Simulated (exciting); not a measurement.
# Electron–core-hole interaction in the S K spectrum of NaYS2, part 3 of 3

How far do the exchange and direct terms reshape the S K edge of NaYS2?

exciting sodium; X-ray absorption, core-level Bethe-Salpeter equation, exchange and statically screened direct term, Tamm-Dancoff, all-electron LAPW+lo LDA.

So far. Step 5 (Independent particles): Maxima (height): 5.1 eV (0.66), 6.6 eV (0.94), 12.0 eV (0.52), 13.5 eV (0.49) and 16.0 eV (0.51). The spectrum differs from the singlet run by 52 % r.m.s. Moving the earlier curve by +3.1 eV leaves 25 %. The highest maximum lies at 6.6 eV (0.94), against 3.3 eV (1.00). Step 6 (Exchange alone): Maxima (height): 5.1 eV (0.66), 6.6 eV (0.94), 12.0 eV (0.52), 13.5 eV (0.49) and 16.0 eV (0.51). The spectrum is that of the independent-particle run within 1 %.

### Step 8. Another input

In this try the input is made faulty on purpose, to show what that does.

input.xml

```
<input>
  <title>NaYS2</title>
  <structure speciespath="." autormt="false" epslat="1.0e-5">
    <crystal>
      <basevect>3.7420356713 2.1604653020 12.5143963036</basevect>
      <basevect>-3.7420356713 2.1604653020 12.5143963036</basevect>
      <basevect>0.0000000000 -4.3209306043 12.5143963036</basevect>
    </crystal>
    <species speciesfile="Y.xml" rmt="2.464">
      <atom coord="0.5000000000 0.5000000000 0.5000000000"/>
    </species>
    <species speciesfile="S.xml" rmt="2.300">
      <atom coord="0.7574000000 0.7574000000 0.7574000000"/>
      <atom coord="0.2426000000 0.2426000000 0.2426000000"/>
    </species>
    <species speciesfile="Na.xml" rmt="2.300">
      <atom coord="0.0000000000 0.0000000000 0.0000000000"/>
    </species>
  </structure>
  <groundstate do="skip" xctype="LDA_PW" ngridk="3 3 3" rgkmax="7" gmaxvr="14" nempty="8" swidth="0.001" maxscl="100" epsengy="1e-5"/>
  <xs xstype="BSE" ngridk="3 3 3" ngridq="3 3 3" vkloff="0.097 0.273 0.493" rgkmax="7" nempty="40" gqmax="3" lmaxapwwf="5" lmaxemat="2" broad="0.01654" tevout="true">
    <energywindow intv="87.424 89.041" points="439"/>
    <screening screentype="full" nempty="8"/>
    <BSE xas="true" xasspecies="2" xasatom="1" xasedge="K" bsetype="singlet" nstlxas="1 36"/>
    <qpointset>
      <qpoint>0 0 0</qpoint>
    </qpointset>
    <plan>
      <doonly task="scrgeneigvec"/>
      <doonly task="scrwritepmat"/>
      <doonly task="screen"/>
      <doonly task="scrcoulint"/>
    </plan>
  </xs>
</input>
```

input.xml for the last start (plan only)

```
  <plan>
    <doonly task="bse"/>
  </plan>
```

Run with:

```console
$ OMP_NUM_THREADS=1 mpirun -n 2 exciting
$ OMP_NUM_THREADS=2 exciting
```

Numbers of over 12 decimals in the logs are rounded to 6 here.

What it wrote:

```text
| EXCITING SODIUM started for task scrgeneigvec ( 401)                         =
One-shot GS runs for BSE calculations
One-shot GS runs for k+qmt/2 grids
Info(xsgeneigvec): Generating eigenvectors for Q-point      1
Using screening GS parameters.
Info(xsgeneigvec): Generation of eigenvectors finished
| EXCITING SODIUM started for task scrwritepmat ( 420)                         =
Info(writepmatxs): Momentum matrix elements finished
Info(scrwritepmat): Momentum matrix elements for screening finished
| EXCITING SODIUM started for task screen ( 430)                               =
[...]
Info(setup_bse_block): Setting up RR part of hamiltonian
Info(setup_bse_block): Singlet spin state
Info(bse): Diagonalizing RR Hamiltonian (TDA)
Info(bse): Invoking Lapack routine ZHEEVR
      1944 eigen solutions found in the interval:
         i1=       1 i2=    1944
Info(bse): Writing excition energies and oscillator strengths to text file.
Info(makespectrum_dist): Making spectrum using formula for coupling with time reversed AR basis.
Info(makespectrum_dist): Using formalism for vanishing momentum transfer.
Info(writederived): Writing quantities derived from the macroscopic dielectric function.
Info(bselauncher): Spectrum finished for iqmt=  1
Info(bselauncher): All done for BSE type singlet
```

It took 6.5 min on 2 MPI ranks of Arm Neoverse V1, shared host.

The input has a fault: far too few empty states in the screening. Against the singlet run the r.m.s. difference is 17 %. The highest maximum lies at 2.1 eV (1.07), against 3.3 eV (1.00). The first bright state moves from -0.79 to -0.90 eV. Too few states underscreen, so the attraction is too strong.

```
E (eV)  first run  this run
  -5.0       0.02      0.03
  -4.0       0.03      0.04
  -3.0       0.05      0.06
  -2.0       0.09      0.13
  -1.0       0.32      0.52
   0.0       0.61      0.83
   1.0       0.65      0.82
   2.0       0.90      1.06
   3.0       0.97      0.98
   4.0       0.90      0.81
   5.0       0.86      0.81
   6.0       0.69      0.57
   7.0       0.51      0.46
   8.0       0.40      0.34
   9.0       0.35      0.32
  10.0       0.33      0.31
  11.0       0.40      0.37
  12.0       0.37      0.34
  13.0       0.35      0.31
  14.0       0.36      0.34
  15.0       0.37      0.34
  16.0       0.29      0.26
  17.0       0.24      0.22
  18.0       0.22      0.21
```

### Step 9. Coarser mesh

Changed against the first singlet run: k mesh from 3×3×3 to 2×2×2.

input.xml, as its differences from that of step 8:

```diff
@@ -20,5 +20,5 @@
   <groundstate do="skip" xctype="LDA_PW" ngridk="3 3 3" rgkmax="7" gmaxvr="14" nempty="8" swidth="0.001" maxscl="100" epsengy="1e-5"/>
-  <xs xstype="BSE" ngridk="3 3 3" ngridq="3 3 3" vkloff="0.097 0.273 0.493" rgkmax="7" nempty="40" gqmax="3" lmaxapwwf="5" lmaxemat="2" broad="0.01654" tevout="true">
+  <xs xstype="BSE" ngridk="2 2 2" ngridq="2 2 2" vkloff="0.097 0.273 0.493" rgkmax="7" nempty="40" gqmax="3" lmaxapwwf="5" lmaxemat="2" broad="0.01654" tevout="true">
     <energywindow intv="87.424 89.041" points="439"/>
-    <screening screentype="full" nempty="8"/>
+    <screening screentype="full" nempty="65"/>
     <BSE xas="true" xasspecies="2" xasatom="1" xasedge="K" bsetype="singlet" nstlxas="1 36"/>
@@ -28,2 +28,4 @@
     <plan>
+      <doonly task="xsgeneigvec"/>
+      <doonly task="writepmatxs"/>
       <doonly task="scrgeneigvec"/>
@@ -32,2 +34,3 @@
       <doonly task="scrcoulint"/>
+      <doonly task="exccoulint"/>
     </plan>
```

input.xml for the last start (plan only)

```
  <plan>
    <doonly task="bse"/>
  </plan>
```

What it wrote:

```text
| EXCITING SODIUM started for task xsgeneigvec ( 301)                          =
One-shot GS runs for BSE calculations
One-shot GS runs for k+qmt/2 grids
Info(xsgeneigvec): Generating eigenvectors for Q-point      1
Info(xsgeneigvec): Generation of eigenvectors finished
| EXCITING SODIUM started for task writepmatxs ( 320)                          =
Info(writepmatxs): Momentum matrix elements finished
| EXCITING SODIUM started for task scrgeneigvec ( 401)                         =
One-shot GS runs for BSE calculations
One-shot GS runs for k+qmt/2 grids
[...]
Info(setup_bse_block): Setting up RR part of hamiltonian
Info(setup_bse_block): Singlet spin state
Info(bse): Diagonalizing RR Hamiltonian (TDA)
Info(bse): Invoking Lapack routine ZHEEVR
       576 eigen solutions found in the interval:
         i1=       1 i2=     576
Info(bse): Writing excition energies and oscillator strengths to text file.
Info(makespectrum_dist): Making spectrum using formula for coupling with time reversed AR basis.
Info(makespectrum_dist): Using formalism for vanishing momentum transfer.
Info(writederived): Writing quantities derived from the macroscopic dielectric function.
Info(bselauncher): Spectrum finished for iqmt=  1
Info(bselauncher): All done for BSE type singlet
```

Run time: 4.3 min. Hardware: 2 MPI ranks.

These settings are cheaper. The spectrum differs from the singlet run by 10 % r.m.s. The first bright state moves from -0.79 to -0.88 eV. The lowest bare transition of this run lies at 0.26 eV, against 0.00. A coarse mesh samples few band energies, and it inflates the long-range part of the attraction.

```
E (eV)  first run  this run
  -4.0       0.03      0.03
  -3.0       0.05      0.05
  -2.0       0.09      0.10
  -1.0       0.32      0.45
   0.0       0.61      0.52
   1.0       0.65      0.77
   2.0       0.90      0.88
   3.0       0.97      1.01
   4.0       0.90      0.75
   5.0       0.86      0.94
   6.0       0.69      0.71
   7.0       0.51      0.51
   8.0       0.40      0.36
   9.0       0.35      0.31
  10.0       0.33      0.32
  11.0       0.40      0.41
  12.0       0.37      0.36
  13.0       0.35      0.36
  14.0       0.36      0.43
  15.0       0.37      0.36
  16.0       0.29      0.27
  17.0       0.24      0.22
  18.0       0.22      0.25
```

### Step 10. The levels of theory side by side

```
  level  curve passes 0.15 (eV)  highest maximum (eV)  its height
     IP                     0.2                   6.6        0.94
    RPA                     0.2                   6.6        0.94
singlet                    -1.5                   3.3        1.00
```

```
E (eV)    IP   RPA  singlet
  -4.0  0.01  0.01     0.03
  -3.0  0.02  0.02     0.05
  -2.0  0.02  0.02     0.09
  -1.0  0.04  0.04     0.32
   0.0  0.12  0.12     0.61
   1.0  0.27  0.27     0.65
   2.0  0.34  0.34     0.90
   3.0  0.43  0.43     0.97
   4.0  0.53  0.53     0.90
   5.0  0.65  0.65     0.86
   6.0  0.74  0.74     0.69
   7.0  0.88  0.88     0.51
   8.0  0.67  0.67     0.40
   9.0  0.58  0.58     0.35
  10.0  0.47  0.47     0.33
  11.0  0.40  0.40     0.40
  12.0  0.52  0.52     0.37
  13.0  0.47  0.47     0.35
  14.0  0.48  0.48     0.36
  15.0  0.46  0.46     0.37
  16.0  0.50  0.51     0.29
  17.0  0.44  0.44     0.24
  18.0  0.38  0.38     0.22
```

### Step 11. Summary of results

| Item | Value |
| --- | --- |
| absorber and edge | S K, atom 2 |
| surroundings | 3 Y at 2.74 Å and 3 Na at 2.91 Å (distorted octahedral, site symmetry 3m) |
| first bright state | -0.79 eV from the Kohn–Sham onset, on this mesh |
| highest maximum | 3.3 eV |
| cost of the BSE run | 18 min on 2 MPI ranks of Arm Neoverse V1, shared host; the last task ran on as many threads |

Is a core exciton bound? Yes on this mesh: the first bright state (over 5 % of the brightest) lies at -0.79 eV from the Kohn–Sham onset. Changing the half width (eV) from 0.45 to 1.35 alters the spectrum by 16 % r.m.s. Exchange alone changes the independent-particle spectrum by 0.1 % r.m.s. With 27 k points the binding energies are rough, and fine structure above the first lines is partly noise of the mesh. Exchange and the short-range direct term aren't converged in the kernel cutoff. The zero comes from the shifted mesh, which comes near the band minimum without meeting it. The Kohn–Sham onset, 2391 eV, is no photon energy (tabulated edge of the element: 2472 eV): the scale needs a rigid shift. No quasiparticle correction widens the gap or stretches the bands. Vibrations and energy-dependent lifetimes are left out. The structure is a published determination, not relaxed.

[Banner, clock and machine lines of the logs are left out without a mark of their own.]

[Logs are printed without paths, hosts, clocks, repeated set-up lines and the standing remarks that a program may print on its own settings, such as how far it seeks lower states.]

[Hosts, paths, dates, database ids (printed as entryN), source tags and the programs' standing remarks are cut or masked in the printed files.]
